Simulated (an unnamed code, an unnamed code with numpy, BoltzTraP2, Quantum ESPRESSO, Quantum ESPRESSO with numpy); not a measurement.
# Quantum ESPRESSO and the unnamed code on the carriers of NiO2

Aim: do two plane-wave programs agree on the gap, masses and deformation potentials of NiO2?

Program: Quantum ESPRESSO 7.5 and the unnamed code. Level of theory: DFT PBEsol, scalar-relativistic, plane waves, PseudoDojo norm-conserving pseudopotentials. Results are calculated unless marked as measured.

This is a report of a sequence of runs, with most program output left out.

## 1. The starting structure

It takes space group P-3m1 (No. 164, trigonal). The conventional cell has a = 2.785 Å, b = 2.785 Å, c = 4.777 Å, α = 90.00°, β = 90.00°, γ = 120.00°. Nearest to Ni lie 6 O at 1.86 Å. Nearest to O lie 3 Ni at 1.86 Å. Farther neighbours and most contacts between anions are not listed.

## 2. Ground state, Quantum ESPRESSO

The self-consistent density of the unstrained cell, on which its band runs build.

File scf.in:

```
 &control
    calculation='scf',
    prefix='x',
    outdir='./tmp',
    pseudo_dir='./pseudo',
    tprnfor=.true.,
    tstress=.true.,
 /
 &system
    ibrav=0,
    nat=3,
    ntyp=2,
    ecutwfc=98.0,
    occupations='fixed',
    nbnd=17,
 /
 &electrons
    conv_thr=1.0d-12,
    mixing_beta=0.7,
    electron_maxstep=100,
 /
ATOMIC_SPECIES
 Ni     58.6934  Ni.upf
 O      15.9990  O.upf
CELL_PARAMETERS angstrom
     2.785240992    0.000000000    0.000000000
    -1.392620497    2.412089455    0.000000000
     0.000000000    0.000000000    4.777265325
ATOMIC_POSITIONS crystal
 Ni     0.000000000   0.000000000   0.500000000
 O      0.666666667   0.333333333   0.694833100
 O      0.333333333   0.666666667   0.305166900
K_POINTS automatic
 12 12 6 0 0 0
```

On the command line:

```
OMP_NUM_THREADS=1 mpirun -n 4 pw.x -nk 4 -in scf.in > scf.out
```

Hardware: 4 MPI ranks of Arm Neoverse V2, shared host.

This run has no spin polarisation, although Ni can carry a moment.

This step gave:

```yaml
free_energy: -5456.9603 eV
energy_per_atom: -1818.9868 eV
volume_per_atom: 10.70 Å³
pressure: 0.04700 GPa
gap_on_the_ground_state_mesh: 0.9319 eV
```

At this level the gap is 0.93 eV on the k-mesh of the self-consistent run, which can miss the band edges.

## 3. Bands over the whole zone, Quantum ESPRESSO

A mesh of 18×18×8 points at fixed density shows where the extrema lie and feeds the interpolation.

nscf.in, as its differences from scf.in of step 2:

```diff
@@ -1,3 +1,4 @@
  &control
-    calculation='scf',
+  verbosity = 'high'
+    calculation='nscf',
     prefix='x',
@@ -5,6 +6,5 @@
     pseudo_dir='./pseudo',
-    tprnfor=.true.,
-    tstress=.true.,
  /
  &system
+  nbnd = 24
     ibrav=0,
@@ -14,5 +14,6 @@
     occupations='fixed',
-    nbnd=17,
  /
  &electrons
+  diago_full_acc = .true.
+  diago_thr_init = 1.0d-9
     conv_thr=1.0d-12,
@@ -33,2 +34,2 @@
 K_POINTS automatic
- 12 12 6 0 0 0
+ 18 18 8 0 0 0
```

On the command line:

```
OMP_NUM_THREADS=1 mpirun -n 4 pw.x -nk 4 -in nscf.in > nscf.out
```

Hardware: 4 MPI ranks.

Numbers from this step:

| Quantity | Value |
| --- | --- |
| gap on the band mesh | 0.903 eV |

## 4. Effective masses, Quantum ESPRESSO

The curvature is taken from levels at small steps around each extremum, in 13 directions and at two step lengths.

bands.in, as its differences from nscf.in of step 3:

```diff
@@ -2,3 +2,3 @@
   verbosity = 'high'
-    calculation='nscf',
+    calculation='bands',
     prefix='x',
@@ -33,3 +33,12 @@
  O      0.333333333   0.666666667   0.305166900
-K_POINTS automatic
- 18 18 8 0 0 0
+K_POINTS crystal
+ 159
+   0.000000000  0.275806712 -0.304875048 1
+   0.017731395  0.266941014 -0.304875048 1
+   0.000000000  0.291162550 -0.304875048 1
+   0.000000000  0.275806712 -0.274462032 1
+   0.012537990  0.280395934 -0.304875048 1
+   0.012537990  0.258679499 -0.304875048 1
+   0.012537990  0.269537717 -0.283369798 1
+   0.012537990  0.269537717 -0.326380297 1
+      [... 151 more points cut here ...]
```

On the command line:

```
OMP_NUM_THREADS=1 mpirun -n 4 pw.x -nk 4 -in bands.in > bands.out
```

Numbers from this step:

```yaml
gap: 0.8886 eV
least_direct_gap_at_the_extrema: 1.219 eV
```

Principal masses from central differences at 0.008 and 0.03 1/Å; none where several bands meet, where no mass tensor could be fitted or where the gap at the point is too small for a parabola; 0.04 and 0.08 1/Å away from Γ, where the plane-wave count jumps with k. Band extrema:

| band | point | k1 | k2 | k3 | valleys in the zone | degeneracy | E - E_VBM (eV) | direct gap there (eV) | m1 (m_e) | m2 (m_e) | m3 (m_e) | DOS mass of one valley (m_e) | conductivity mass (m_e) | non-parabolicity (1/eV) |
| --- | --- | --- | --- | --- | --- | --- | --- | --- | --- | --- | --- | --- | --- | --- |
| conduction | (0,0.28,-0.3) | 0 | 0.2758 | -0.3049 | 6 | 1 | 0.8886 | 1.219 | 0.576 | 1.5 | 1.59 | 1.11 | 0.989 | - |
| conduction | Γ-K 0.87 | 0.2906 | 0.2906 | 0 | 6 | 1 | 1.295 | 1.84 | 1.03 | 6.92 | 7.75 | 3.81 | 2.41 | - |
| valence | (0,0.12,-0.48) | 0 | 0.1204 | -0.4818 | 6 | 1 | 0 | 1.745 | - | - | - | - | - | - |

Cartesian directions of the cell. Directional masses, by row:

| band | point | branch from the edge | offset from the edge (eV) | m along 100 (m_e) | m along 010 (m_e) | m along 001 (m_e) | m along 110 (m_e) | m along 101 (m_e) | m along 011 (m_e) | m along 111 (m_e) |
| --- | --- | --- | --- | --- | --- | --- | --- | --- | --- | --- |
| conduction | (0,0.28,-0.3) | 1 | 0 | 1.5 | 0.576 | 1.59 | 0.832 | 1.54 | 0.828 | 0.975 |
| conduction | Γ-K 0.87 | 1 | 0 | 1.44 | 3.04 | 4.65 | 5.14 | 4.24 | 2.5 | 7.22 |
| conduction | Γ-K 0.87 | 2 | 0.1085 | 3.99 | 27.1 | 3.21 | - | 2.28 | 12.8 | 8.73 |
| valence | (0,0.12,-0.48) | 1 | 0 | - | 1.75 | 4.66 | 3.48 | 9.17 | 2.93 | 4.37 |

The refined gap is 0.889 eV, 43 meV under the value on the ground-state mesh, which misses an extremum.

## 5. Transport from the interpolated bands, Quantum ESPRESSO

The bands are interpolated by star functions and summed on a fine mesh. With rigid bands and one relaxation time τ, the Seebeck coefficient is free of τ and the conductivities scale with it.

This step: DFT PBEsol, scalar-relativistic, plane waves, PseudoDojo norm-conserving pseudopotentials (Quantum ESPRESSO with numpy post-processing).

This step gave:

```yaml
hole_density_of_states_mass_at_300_k: 11.5 m_e, all valleys
electron_density_of_states_mass_at_300_k: 3.9 m_e, all valleys; rough where light
gap_used: 0.8886 eV
```

Mean of the diagonal. Table of Seebeck coefficient by n-type doping:

| n-type doping (cm^-3) | 300 K (μV/K) | 600 K (μV/K) | 900 K (μV/K) |
| --- | --- | --- | --- |
| 1.0e17 | -867 | -549 | -265 |
| 1.0e18 | -668 | -737 | -296 |
| 3.0e18 | -574 | -667 | -357 |
| 1.0e19 | -470 | -567 | -474 |
| 3.0e19 | -376 | -473 | -502 |
| 1.0e20 | -276 | -370 | -424 |
| 3.0e20 | -190 | -279 | -333 |
| 1.0e21 | -110 | -185 | -235 |

Mean of the diagonal. Table of Seebeck coefficient by p-type doping:

| p-type doping (cm^-3) | 300 K (μV/K) | 600 K (μV/K) | 900 K (μV/K) |
| --- | --- | --- | --- |
| 1.0e17 | 960 | -252 | -258 |
| 1.0e18 | 761 | 627 | -224 |
| 3.0e18 | 666 | 702 | -143 |
| 1.0e19 | 563 | 622 | 131 |
| 3.0e19 | 468 | 529 | 432 |
| 1.0e20 | 364 | 426 | 449 |
| 3.0e20 | 270 | 331 | 367 |
| 1.0e21 | 168 | 228 | 265 |

The hot, lightly doped rows show conduction by both carriers. Its onset is set by the gap, which a semilocal level does not get right.

Settings: bands on 18×18×8 points, 1513 star functions (5 a point), sums on 90×90×48; no shift of the gap.

The thermal density-of-states mass of electrons, 3.9 mₑ, agrees with 3.7 mₑ from the curvature and the valley count.

## 6. Deformation potentials, Quantum ESPRESSO

Levels of different cells share no zero. Differences between bands need none; single edges are taken against the potential at the nuclei and a deep semicore band.

Numbers from this step:

```yaml
modulus_for_uniform_scaling_voigt: 90.9 GPa
conduction_volume_potential: -1.841 eV, from the deepest semicore band
valence_volume_potential: -0.987 eV, from the deepest semicore band
longitudinal_constants: 319.6, 319.6, 6.2 GPa, along x, y and z of the run's Cartesian frame, ions relaxed
effective_acoustic_potentials: 2.45, 0.97 eV, electrons and holes, as the scattering model takes them: the volume part, with a shear part where a uniaxial potential or b and d were obtained; below cubic symmetry the r.m.s. over the strain directions that were run, each counted once
bulk_modulus: 6.2 GPa
volume_deformation_potential_of_the_gap: -0.853 eV, dE_gap/dlnV
```

Central differences at +-0.01; hydro per unit volume strain; mean over a degenerate set; potential at the nuclei: smooth potential under a Gaussian of 0.2 Å, mean over atoms; neither reference gives absolute potentials. Deformation, by row:

| strain | band | point | kx (Å⁻¹) | ky (Å⁻¹) | kz (Å⁻¹) | dE/d(strain), from the electrostatic potential at the nuclei (eV) | the same from the deepest semicore band (eV) | lowest branch less the mean (eV) | highest branch less the mean (eV) |
| --- | --- | --- | --- | --- | --- | --- | --- | --- | --- |
| hydro | conduction | (0,0.28,-0.3) | -0.622 | 0.359 | 0.401 | -1.308 | -1.841 | - | - |
| hydro | conduction | Γ-K 0.87 | -1.311 | 0 | 0 | -0.814 | -1.346 | - | - |
| hydro | valence | (0,0.12,-0.48) | -0.272 | 0.157 | 0.634 | -0.454 | -0.987 | - | - |
| xx | conduction | (0,0.28,-0.3) | -0.622 | 0.359 | 0.401 | -3.061 | -3.884 | - | - |
| xx | conduction | (0,0.28,-0.3) | 0 | -0.718 | 0.401 | -1.023 | -1.846 | - | - |
| xx | conduction | Γ-K 0.87 | -1.311 | 0 | 0 | 0.228 | -0.596 | - | - |
| xx | conduction | Γ-K 0.87 | -0.656 | -1.135 | 0 | -2.503 | -3.326 | - | - |
| xx | valence | (0,0.12,-0.48) | -0.272 | 0.157 | 0.634 | -0.352 | -1.175 | - | - |
| xx | valence | (0,0.12,-0.48) | 0 | -0.314 | 0.634 | 0.028 | -0.795 | - | - |
| zz | conduction | (0,0.28,-0.3) | -0.622 | 0.359 | 0.401 | 0.839 | 0.886 | - | - |
| zz | conduction | Γ-K 0.87 | -1.311 | 0 | 0 | 0.746 | 0.794 | - | - |
| zz | valence | (0,0.12,-0.48) | -0.272 | 0.157 | 0.634 | -0.903 | -0.856 | - | - |

One per cent more volume, by uniform scaling, moves the gap of 0.89 eV by -9 meV.

## 7. Zone-centre phonons and dielectric response, Quantum ESPRESSO

Polar scattering is set by the two dielectric constants and the longitudinal optical modes, which linear response at the zone centre gives.

This step: DFT PBEsol, scalar-relativistic, plane waves, PseudoDojo norm-conserving pseudopotentials (Quantum ESPRESSO 7.5).

File ph.in:

```
phonons
 &inputph
    prefix='x',
    outdir='./tmp',
    fildyn='g.dyn',
    tr2_ph=1.0d-16,
    epsil=.true.,
 /
0.000000000 0.000000000 0.000000000
```

scf.in is that of step 2.

On the command line:

```
OMP_NUM_THREADS=1 mpirun -n 4 ph.x -nk 4 -in ph.in > ph.out
```

ε∞:

```
14.62  0.00  0.00
 0.00 14.62  0.00
 0.00  0.00  3.49
```

Born charge (rows field, columns displacement), before the sum rule (e), principal values of the symmetric part by kind of site:

| atom | atoms with these values | low | middle | high | mean |
| --- | --- | --- | --- | --- | --- |
| Ni1 | 1 | 0.47 | 3.62 | 3.62 | 2.57 |
| O2 | 2 | -1.81 | -1.81 | -0.24 | -1.29 |

In full for O2:

```
-1.81  0.00  0.00
 0.00 -1.81  0.00
 0.00  0.00 -0.24
```

Normalised displacements of the dynamical-matrix file; no sum rule. Modes at Γ, with each element's share of the kinetic energy (negative means imaginary):

| mode | frequency (cm⁻¹) | symmetry | Ni % | O % |
| --- | --- | --- | --- | --- |
| 1 | -19.8 | A_2u L_2' I | 65 | 35 |
| 2 | -17.7 | E_u L_3' I | 65 | 35 |
| 3 | -17.7 | E_u L_3' I | 65 | 35 |
| 4 | 494.8 | E_g L_3 R | 0 | 100 |
| 5 | 494.8 | E_g L_3 R | 0 | 100 |
| 6 | 571.8 | A_1g L_1 R | 0 | 100 |
| 7 | 578.6 | E_u L_3' I | 35 | 65 |
| 8 | 578.6 | E_u L_3' I | 35 | 65 |
| 9 | 650.4 | A_2u L_2' I | 35 | 65 |

Displacements in mode 1 (-19.8 cm⁻¹), the largest set to 1:
```
Ni1  0.00  0.00 -1.00
O2   0.00  0.00 -1.00
O3   0.00  0.00 -1.00
```

Displacements in mode 4 (494.8 cm⁻¹), the largest set to 1:
```
Ni1  0.00  0.00  0.00
O2  -0.77  1.00  0.00
O3   0.77 -1.00  0.00
```

The three lowest modes stand at up to 20 cm⁻¹ in size, where pure translations would give zero.

## 8. Modes, infrared intensities and the static constant, Quantum ESPRESSO

The dynamical matrix is diagonalised with the sum rule, and the modes' dipoles give the ionic part of the static constant.

File dynmat.in:

```
 &input
    fildyn='g.dyn',
    asr='simple',
    fileig='dynmat.eig',
    lperm=.true.,
 /
```

On the command line:

```
dynmat.x -in dynmat.in > dynmat.out
```

Unit eigenvectors of the mass-weighted matrix after the sum rule; no LO-TO term. The modes at Γ (shares of kinetic energy by element, %):

| mode | frequency (cm⁻¹) | symmetry | Ni % | O % |
| --- | --- | --- | --- | --- |
| 1 | 0.0 | A_2u L_2' I | 65 | 35 |
| 2 | 0.0 | E_u L_3' I | 65 | 35 |
| 3 | 0.0 | E_u L_3' I | 65 | 35 |
| 4 | 494.7 | E_g L_3 R | 0 | 100 |
| 5 | 494.7 | E_g L_3 R | 0 | 100 |
| 6 | 571.8 | A_1g L_1 R | 0 | 100 |
| 7 | 578.7 | E_u L_3' I | 35 | 65 |
| 8 | 578.7 | E_u L_3' I | 35 | 65 |
| 9 | 650.6 | A_2u L_2' I | 35 | 65 |

Displacements in mode 5 (494.7 cm⁻¹), the largest set to 1:
```
Ni1  0.00  0.00  0.00
O2   0.44  1.00  0.00
O3  -0.44 -1.00  0.00
```

Displacements in mode 9 (650.6 cm⁻¹), the largest set to 1:
```
Ni1  0.00  0.00  0.55
O2   0.00  0.00 -1.00
O3   0.00  0.00 -1.00
```

Each mode apart, no LO-TO term. Infrared lines, with heights relative to the strongest:

| position (cm⁻¹) | lines merged | label | IR intensity, relative |
| --- | --- | --- | --- |
| 495 | 2 | E_g L_3 R | 0.0 |
| 572 | 1 | A_1g L_1 R | 0.0 |
| 579 | 2 | E_u L_3' I | 100 |
| 651 | 1 | A_2u L_2' I | 0.9 |

ε₀ (ions relaxed, fixed cell):

```
17.52  0.00  0.00
 0.00 17.52  0.00
 0.00  0.00  3.53
```

The highest mode in this list at Γ, 650.6 cm⁻¹, has its largest share on O (65 % of the kinetic energy). The strongest infrared line lies at 579 cm⁻¹ (E_u L_3' I).

## 9. Bands over the whole zone, the unnamed code

This step: DFT PBEsol, scalar-relativistic, plane waves, PseudoDojo norm-conserving pseudopotentials (unnamed code).

File input.yaml:

```yaml
crystal:
  lattice:
    - [2.7852409922, 6.0e-10, 0.0]
    - [-1.3926204966, 2.4120894546, 0.0]
    - [0.0, 0.0, 4.777265325]
  atoms:
    - { symbol: Ni, position: [0.0, 0.0, 0.5] }
    - { symbol: O, position: [0.6666666667, 0.3333333333, 0.6948331] }
    - { symbol: O, position: [0.3333333333, 0.6666666667, 0.3051669] }
kpoints:
  mp_grid: { grid: [12, 12, 6] }
  band_path:
    path:
      - [[0.0, 0.0, 0.0], [0.5, 0.0, 0.0], [0.33333333, 0.33333333, 0.0], [0.0, 0.0, 0.0], [0.0, 0.0, 0.5], [0.5, 0.0, 0.5], [0.33333333, 0.33333333, 0.5], [0.0, 0.0, 0.5]]
      - [[0.5, 0.0, 0.5], [0.5, 0.0, 0.0]]
      - [[0.33333333, 0.33333333, 0.5], [0.33333333, 0.33333333, 0.0]]
    npoints: 8
hamiltonian:
  xc: pbesol
  pseudopotentials: { kind: nc, accuracy: standard }
scf:
  occupations: { method: gaussian, width: 0.01 }
  n_extra_bands: 9
output:
  eigenvalues: true
  boltztrap: { nscf_kmesh: [18, 18, 8] }
basis:
  ecutwfc: 1333.36
checkpoint:
  read: start.run
  write: ck
  compress: false
  write_wavefunctions: false
  write_every: 100000
```

On the command line:

```
dft run input.yaml --threads 4 --pin off --max-ram 9216MiB --backend cpu --events-out ev --progress --plain --runs-dir out
```

It took 9.2 s on 4 threads; peak memory 0.73 GiB.

Numbers from this step:

```yaml
free_energy: -5456.9572 eV
energy_per_atom: -1818.9857 eV
gap_on_the_ground_state_mesh: 0.9318 eV
direct_gap_on_the_ground_state_mesh: 1.177 eV
```

Electronic bands along the path, in eV, zero at the Fermi level of the run; v1 is the highest filled band, c1 the lowest empty one:

| point | v4 | v3 | v2 | v1 | c1 | c2 |
| --- | --- | --- | --- | --- | --- | --- |
| Γ | -1.69 | -1.69 | -1.49 | -0.79 | 1.75 | 1.75 |
| halfway | -2.01 | -1.35 | -1.21 | -0.90 | 0.69 | 1.52 |
| M | -2.66 | -2.21 | -2.14 | -1.49 | 1.08 | 1.67 |
| halfway | -2.99 | -2.17 | -1.74 | -1.13 | 0.99 | 1.19 |
| K | -3.39 | -2.29 | -1.20 | -1.20 | 0.86 | 0.86 |
| halfway | -1.94 | -1.77 | -1.10 | -0.78 | 0.90 | 1.09 |
| Γ | -1.69 | -1.69 | -1.49 | -0.79 | 1.75 | 1.75 |
| halfway | -2.04 | -1.70 | -1.70 | -0.62 | 1.76 | 1.76 |
| A | -2.52 | -1.71 | -1.71 | -0.54 | 1.77 | 1.77 |
| halfway | -1.99 | -1.50 | -1.33 | -0.79 | 0.57 | 1.51 |
| L | -2.22 | -2.21 | -2.16 | -1.55 | 1.08 | 1.62 |
| halfway | -2.85 | -2.17 | -1.66 | -1.24 | 1.09 | 1.26 |
| H | -3.56 | -2.28 | -1.27 | -1.27 | 1.06 | 1.06 |
| halfway | -1.93 | -1.76 | -1.04 | -0.95 | 0.67 | 1.23 |
| A | -2.52 | -1.71 | -1.71 | -0.54 | 1.77 | 1.77 |
| jump to L | -2.22 | -2.21 | -2.16 | -1.55 | 1.08 | 1.62 |
| halfway | -2.45 | -2.21 | -2.14 | -1.51 | 1.08 | 1.65 |
| M | -2.66 | -2.21 | -2.14 | -1.49 | 1.08 | 1.67 |
| jump to H | -3.56 | -2.28 | -1.27 | -1.27 | 1.06 | 1.06 |
| halfway | -3.47 | -2.29 | -1.24 | -1.24 | 0.96 | 0.96 |
| K | -3.39 | -2.29 | -1.20 | -1.20 | 0.86 | 0.86 |

The path shows an indirect gap of 1.03 eV (valence top between A and L, conduction bottom between A and L). The least direct gap is 1.36 eV.

## 10. Effective masses, the unnamed code

input.yaml, the sections that differ from step 9:

```yaml
kpoints:
  mp_grid: { grid: [12, 12, 6] }
output:
  eigenvalues: true
  eigenstates:
    kpoints:
      - [0.0, 0.275806957, -0.304874861]
      - [0.003546279, 0.274033818, -0.304874861]
      - [0.0, 0.278878125, -0.304874861]
      - [0.0, 0.275806957, -0.298792257]
      - [0.002507598, 0.276724802, -0.304874861]
      - [0.002507598, 0.272381515, -0.304874861]
      - [0.002507598, 0.274553159, -0.300573811]
      - [0.002507598, 0.274553159, -0.309175911]
      [... 151 more points cut here ...]
# crystal, hamiltonian, scf, basis, checkpoint: as in step 9
```

It took 6 s on 4 threads; peak memory 0.56 GiB.

Principal masses from central differences at 0.008 and 0.03 1/Å; none where several bands meet, where no mass tensor could be fitted or where the gap at the point is too small for a parabola. Band extrema:

| band | point | k1 | k2 | k3 | valleys in the zone | degeneracy | E - E_VBM (eV) | direct gap there (eV) | m1 (m_e) | m2 (m_e) | m3 (m_e) | DOS mass of one valley (m_e) | conductivity mass (m_e) | non-parabolicity (1/eV) |
| --- | --- | --- | --- | --- | --- | --- | --- | --- | --- | --- | --- | --- | --- | --- |
| conduction | (0,0.28,-0.3) | 0 | 0.2758 | -0.3049 | 6 | 1 | 0.8886 | 1.219 | 0.573 | 1.5 | 1.59 | 1.11 | 0.987 | - |
| conduction | Γ-K 0.87 | 0.2906 | 0.2906 | 0 | 6 | 1 | 1.295 | 1.84 | 1.03 | 6.91 | 7.78 | 3.81 | 2.41 | - |
| valence | (0,0.12,-0.48) | 0 | 0.1204 | -0.4818 | 6 | 1 | 0 | 1.745 | - | - | - | - | - | - |

Cartesian directions of the cell. Directional masses, by row:

| band | point | branch from the edge | offset from the edge (eV) | m along 100 (m_e) | m along 010 (m_e) | m along 001 (m_e) | m along 110 (m_e) | m along 101 (m_e) | m along 011 (m_e) | m along 111 (m_e) |
| --- | --- | --- | --- | --- | --- | --- | --- | --- | --- | --- |
| conduction | (0,0.28,-0.3) | 1 | 0 | 1.5 | 0.572 | 1.59 | 0.83 | 1.54 | 0.825 | 0.971 |
| conduction | Γ-K 0.87 | 1 | 0 | 1.43 | 3.03 | 4.65 | 5.14 | 4.24 | 2.49 | 7.22 |
| conduction | Γ-K 0.87 | 2 | 0.1084 | 4.01 | 34.3 | 3.2 | - | 2.27 | 12.8 | 8.72 |
| valence | (0,0.12,-0.48) | 1 | 0 | - | 1.74 | 4.67 | 3.48 | 9.19 | 2.92 | 4.37 |

The refined gap is 0.889 eV, 43 meV under the value on the ground-state mesh, which misses an extremum.

## 11. Transport from the interpolated bands, the unnamed code

This step: DFT PBEsol, scalar-relativistic, plane waves, PseudoDojo norm-conserving pseudopotentials (unnamed code with numpy post-processing).

Mean of the diagonal. Table of Seebeck coefficient by n-type doping:

(Unchanged from step 5.)

[end of part 1 of 2]

[Launcher and loader lines and one remark on files are left out of these logs.]

[Logs are printed without paths, hosts, clocks, repeated set-up lines and the standing remarks that a program may print on its own settings, such as how far it seeks lower states.]

[Hosts, paths, dates, database ids (printed as entryN), source tags and the programs' standing remarks are cut or masked in the printed files.]
